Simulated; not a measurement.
# Effective band structure of WSi2 with Al on a Si site, part 2 of 2

Wanted: the spectral function A(k,E) of WSi2 with Al on a Si site along the parent's path. Spin–orbit coupling is left out of the bands throughout.

DFT, PBE, plane-wave PAW, default files, scalar-relativistic.

So far. Step 2 (The host crystal): At this lattice the functional leaves a pressure of 3.3 GPa, which widens the bands against the functional's own equilibrium. Step 2 (The host crystal): The run ends at a pressure of 3.30 GPa, with forces up to 0.043 eV/Å.

## (4) Unfolding onto the small cell (continued)

This run's widths, added to any smearing of the DOS itself: Gaussian 0.45 eV, Lorentzian 0.1 eV. The intensity by binding energy, zero at the Fermi level; values in % of the maximum within 13 eV:

| binding energy (eV) | 21.2 eV | 100 eV | 150 eV | 1486.7 eV | 5414.7 eV |
| --- | --- | --- | --- | --- | --- |
| -1.0 | 0.572 | 0.513 | 0.475 | 0.571 | 0.576 |
| -0.5 | 1.54 | 1.22 | 1.00 | 1.51 | 1.54 |
| 0.0 | 17.1 | 11.9 | 8.33 | 16.5 | 16.8 |
| 0.5 | 30.8 | 22.8 | 17.3 | 29.9 | 30.4 |
| 1.0 | 31.6 | 27.3 | 24.3 | 31.3 | 31.5 |
| 1.5 | 44.0 | 44.6 | 45.1 | 44.0 | 43.9 |
| 2.0 | 88.8 | 90.9 | 92.2 | 88.9 | 88.6 |
| 2.5 | 85.8 | 84.1 | 83.0 | 86.1 | 86.3 |
| 3.0 | 46.5 | 47.7 | 49.0 | 48.0 | 48.3 |
| 3.5 | 32.2 | 35.8 | 38.7 | 34.2 | 34.6 |
| 4.0 | 27.6 | 35.3 | 41.2 | 30.3 | 30.6 |
| 4.5 | 14.8 | 22.4 | 28.0 | 16.9 | 16.9 |
| 5.0 | 13.9 | 24.3 | 31.7 | 16.0 | 15.7 |
| 5.5 | 15.0 | 28.2 | 37.4 | 17.0 | 16.5 |
| 6.0 | 14.5 | 28.0 | 37.3 | 16.4 | 16.0 |
| 6.5 | 10.9 | 21.1 | 28.3 | 13.1 | 12.9 |
| 7.0 | 9.19 | 17.7 | 24.1 | 11.8 | 11.6 |
| 7.5 | 7.56 | 15.1 | 20.9 | 10.5 | 10.2 |
| 8.0 | 9.49 | 20.5 | 29.1 | 14.0 | 13.7 |
| 8.5 | 8.48 | 20.6 | 30.3 | 13.7 | 13.3 |
| 9.0 | 9.49 | 23.2 | 34.3 | 15.8 | 15.4 |
| 9.5 | 7.67 | 21.8 | 33.1 | 13.9 | 13.6 |
| 10.0 | 4.48 | 16.5 | 25.9 | 9.44 | 9.26 |
| 10.5 | 2.98 | 13.8 | 22.3 | 7.42 | 7.35 |
| 11.0 | 1.74 | 12.3 | 20.4 | 6.32 | 6.32 |
| 11.5 | - | 10.1 | 17.0 | 5.13 | 5.32 |
| 12.0 | - | 8.21 | 14.1 | 4.23 | 4.58 |
| 12.5 | - | 5.99 | 10.4 | 3.24 | 3.71 |
| 13.0 | - | 4.10 | 7.25 | 2.39 | 2.87 |
| 13.5 | - | 1.82 | 3.25 | 1.16 | 1.45 |
| 14.0 | - | 0.304 | 0.505 | 0.197 | 0.227 |
| 14.5 | - | 0.143 | 0.219 | 0.0933 | 0.0989 |
| 15.0 | - | 0.106 | 0.158 | 0.0712 | 0.0740 |

Maxima picked by a test of local sharpness, so broad peaks and shoulders can be missing; peaks within 0.45 eV of a curve's cut are left out. Valence peaks, by row:

| photon energy (eV) | binding energy (eV) | height (% of the maximum within 13 eV) | main shell | its share (%) |
| --- | --- | --- | --- | --- |
| 21.2 | 9.1 | 9.72 | W 5d | 91.7 |
| 21.2 | 7.85 | 9.763 | W 5d | 93.08 |
| 21.2 | 5.75 | 15.44 | W 5d | 93.23 |
| 21.2 | 2.25 | 100 | W 5d | 97.8 |
| 21.2 | 0.4 | 30.98 | W 5d | 99.17 |
| 100 | 9.15 | 23.66 | Si 3s | 48.62 |
| 100 | 5.8 | 29.94 | Si 3p | 62.11 |
| 100 | 3.9 | 35.78 | W 5d | 45.84 |
| 100 | 2.2 | 100 | W 5d | 57.78 |
| 150 | 10.6 | 22.59 | Si 3s | 58.88 |
| 150 | 9.15 | 34.97 | Si 3s | 59.73 |
| 150 | 5.8 | 39.91 | Si 3p | 75.9 |
| 150 | 3.95 | 41.47 | Si 3p | 55.37 |
| 150 | 2.2 | 100 | Si 3p | 60.21 |
| 1487 | 9.15 | 16.19 | W 5d | 52.37 |
| 1487 | 7.9 | 14.22 | W 5d | 60.7 |
| 1487 | 5.75 | 17.42 | W 5d | 78.69 |
| 1487 | 2.25 | 100 | W 5d | 93.18 |
| 1487 | 0.45 | 30.05 | W 5d | 97.28 |
| 5415 | 9.15 | 15.82 | W 5d | 54.84 |
| 5415 | 7.9 | 13.84 | W 5d | 63.85 |
| 5415 | 5.75 | 16.95 | W 5d | 82.76 |
| 5415 | 2.25 | 100 | W 5d | 95.34 |
| 5415 | 0.45 | 30.55 | W 5d | 97.91 |

The intensity has structure finer than the step of the table below, so its rows give means over 1 eV, whole bins alone (the curve runs from -15.4 to 1.43 eV). Peaks (eV: height): W L-beta5 -2.4: 100.0; Si K-beta -5.8: 54.6, -2.2: 99.9; Si K-beta, E along x -5.8: 55.3, -2.2: 101; Si K-beta, E along y -5.8: 55.3, -2.2: 101; Si K-beta, E along z -5.8: 53.2, -2.3: 99.3.

Shapes are the site's partial DOS without matrix elements, which overweights lines from ligand s bands. The intensity by emission energy less the core level's binding energy, zero at the Fermi level; means over each step; 7 of 11 lines; values in % of the unpolarised maximum:

| emission energy less the core level's binding energy (eV) | W L-beta5 | Si K-beta | Si K-beta, E along x | Si K-beta, E along y | Si K-beta, E along z | Si L2,3 | Al K-beta |
| --- | --- | --- | --- | --- | --- | --- | --- |
| -14 | 8.65 | 1.02 | 1.02 | 1.02 | 1.02 | 1.98 | 1.32 |
| -13 | 11.0 | 3.46 | 3.53 | 3.53 | 3.32 | 23.7 | 6.11 |
| -12 | 14.2 | 8.26 | 8.46 | 8.46 | 7.86 | 41.3 | 13.8 |
| -11 | 18.6 | 13.4 | 14.2 | 14.2 | 11.8 | 57.0 | 19.0 |
| -10 | 24.2 | 18.1 | 18.5 | 18.5 | 17.4 | 68.8 | 22.4 |
| -9 | 30.5 | 21.4 | 18.1 | 18.1 | 28.0 | 90.5 | 22.0 |
| -8 | 37.4 | 22.3 | 18.3 | 18.3 | 30.3 | 64.2 | 18.9 |
| -7 | 45.4 | 28.7 | 25.7 | 25.7 | 34.7 | 30.0 | 17.9 |
| -6 | 55.6 | 49.1 | 48.5 | 48.5 | 50.3 | 16.4 | 34.0 |
| -5 | 68.4 | 43.5 | 43.1 | 43.1 | 44.2 | 22.8 | 33.2 |
| -4 | 83.6 | 43.4 | 45.5 | 45.5 | 39.2 | 34.9 | 30.4 |
| -3 | 96.4 | 59.0 | 58.7 | 58.7 | 59.6 | 34.2 | 36.4 |
| -2 | 98.2 | 85.2 | 86.5 | 86.5 | 82.6 | 26.9 | 82.8 |
| -1 | 85.7 | 30.7 | 31.0 | 31.0 | 30.1 | 9.16 | 48.2 |
| 0 | 65.9 | 8.80 | 8.94 | 8.94 | 8.19 | 1.24 | 12.5 |

Recipe: projected DOS times atomic cross section and asymmetry factor (unpolarised light, 54.7° from the beam), occupied states only, Fermi edge at 300 K, a Lorentzian width of 0.1 eV growing by 0 eV per eV of binding energy, and a resolution of 0.45 eV. Curves are cut 10 eV under the photon energy, above any shell that the free atom's threshold puts out of reach, or at the lower edge of the window: 11.2 eV at 21.2 eV, 15.4 eV at 100 eV, 15.4 eV at 150 eV, 15.4 eV at 1486.7 eV and 15.4 eV at 5414.7 eV. A star in tables and legends marks shells that hold the states left over by the projection (1.7 % of the filled ones), a stand-in for orbitals that the files don't project on. Matrix elements of the solid and inelastic losses aren't modelled, nor non-dipole terms, which matter above 3 keV.

How the area divides among the shells (%):

| shell | 21.2 eV | 100 eV | 150 eV | 1486.7 eV | 5414.7 eV |
| --- | --- | --- | --- | --- | --- |
| Si 3s | 0.8 | 17.6 | 26.8 | 12.0 | 11.1 |
| Si 3p | 2.3 | 37.2 | 50.8 | 4.5 | 1.3 |
| W 6s | 0.0 | 0.5 | 1.0 | 1.4 | 3.4 |
| W 5d | 96.5 | 42.8 | 19.0 | 81.3 | 83.1 |

Cross sections used, in Mb an electron:

| shell | 21.2 eV | 100 eV | 150 eV | 1486.7 eV | 5414.7 eV |
| --- | --- | --- | --- | --- | --- |
| Si 3s | 0.13 | 0.076 | 0.041 | 5.3e-4 | 2.1e-5 |
| Si 3p | 0.15 | 0.070 | 0.034 | 8.8e-5 | 1.1e-6 |
| W 6s | 0.033 | 0.0091 | 0.0060 | 2.4e-4 | 2.6e-5 |
| W 5d | 5.5 | 0.074 | 0.012 | 0.0015 | 6.4e-5 |

States with weight above 0.08 nearest the zero at Γ of the zone, within the window kept, -9.0 to 3.6 eV (levels that the program groups as degenerate share a row):

| E (eV) | weight, total |
| --- | --- |
| -3.21 | 0.58 |
| -3.08 | 0.31 |
| -2.99 | 0.99 |
| -2.50 | 1.71 |
| -2.35 | 0.12 |
| -2.17 | 0.13 |
| 0.93 | 0.95 |
| 3.18 | 0.83 |
| 3.19 | 0.49 |
| 3.29 | 0.26 |

States with weight above 0.08 nearest the zero at X of the zone, within the window kept, -9.0 to 3.6 eV (levels that the program groups as degenerate share a row):

| E (eV) | weight, total |
| --- | --- |
| -4.46 | 0.46 |
| -2.91 | 0.97 |
| -1.34 | 0.97 |
| 3.10 | 0.50 |
| 3.25 | 0.38 |
| 3.29 | 0.09 |
| 3.31 | 0.49 |
| 3.44 | 0.45 |
| 3.47 | 0.49 |
| 3.52 | 0.41 |

States with weight above 0.08 nearest the zero at P of the zone, within the window kept, -9.0 to 3.6 eV (levels that the program groups as degenerate share a row):

| E (eV) | weight, total |
| --- | --- |
| -2.70 | 0.50 |
| -2.51 | 0.27 |
| -2.28 | 0.20 |
| -2.09 | 0.95 |
| -2.04 | 0.82 |
| -1.68 | 0.18 |
| 0.38 | 0.49 |
| 0.73 | 0.47 |
| 3.25 | 0.49 |
| 3.34 | 0.45 |

States with weight above 0.08 nearest the zero at N of the zone, within the window kept, -9.0 to 3.6 eV (levels that the program groups as degenerate share a row):

| E (eV) | weight, total |
| --- | --- |
| -2.51 | 0.11 |
| -2.49 | 0.25 |
| -2.48 | 0.25 |
| -2.46 | 0.25 |
| -2.45 | 0.50 |
| -2.38 | 0.46 |
| -2.28 | 0.11 |
| -0.12 | 0.50 |
| -0.12 | 0.25 |
| -0.08 | 0.25 |

The largest force component on a free atom is 0.018 eV/Å, so the atoms are at rest for these settings too. At the Fermi level the DOS is 5.41 states/eV a cell, and on the broadened curves W 5d holds 85 % of the total there.

## (5) What came out

| Quantity | Value |
| --- | --- |
| least gap of the main run, on its meshes and path | under 0.05 eV or none |
| weight of the stored levels near the edges (6 eV each way at most) held by levels of under half a state | 47 %, in 19.4 levels a point |
| strongest listed peak within 13 eV of the zero, at 1486.7 eV | 2.2 eV binding, mostly W 5d |
| strongest listed peak within 13 eV of the zero, at 21.2 eV | 2.2 eV binding, mostly W 5d |
| W 5d centre of the filled part | -3.24 eV (5.5 states an atom) |

In WSi2 with Al on a Si site, 36 % of the unfolded weight of the stored levels near the edges (6 eV each way at most) lies in levels of weight 0.8 or more, which follow one band of the small cell, and 47 % in levels under 0.5 (counting the strongest levels, 40 or so a point); close or degenerate levels can share a band's weight without a visible splitting, and the cell has no clear gap on its mesh. At 21.2 eV the valence spectrum has its highest listed peaks within 10.8 eV at 0.4 eV (W 5d) and 2.2 eV (W 5d). At 1486.7 eV the valence spectrum has its highest listed peaks within 13 eV at 0.5 eV (W 5d) and 2.2 eV (W 5d). The shell named is the one with most of the intensity, cross sections included, not always the one with most states there. Spin–orbit coupling is left out, which matters for the heavy atoms here. Point labels of the unfolded spectra are those of the small cell's ideal zone; band tables of other cells use their own zones, and a strained cell shifts the points a little. One cell of 24 atoms and one direction of each star were sampled; over many such cells the split levels would merge into broadened bands.

Run times and hardware (PBE, cutoff 420 eV), all on 2 threads of Arm Neoverse V1, shared host:

| run | formula | atoms | k-mesh | wall time |
| --- | --- | --- | --- | --- |
| SCF | Si2W | 3 | 10×10×10 | 2.4 s |
| relaxation of atoms | AlSi15W8 | 24 | 6×6×4 | 2.7 min |
| SCF, states at listed k-points and DOS | AlSi15W8 | 24 | 6×6×4 | 3.4 min |

[Hosts, paths, dates, database ids (printed as entryN), source tags and the programs' standing remarks are cut or masked in the printed files.]

[Maps of the electrostatic potential energy from the program leave out the sawtooth potential of an applied field or a dipole correction, so their vacuum need not be flat; work functions include it.]
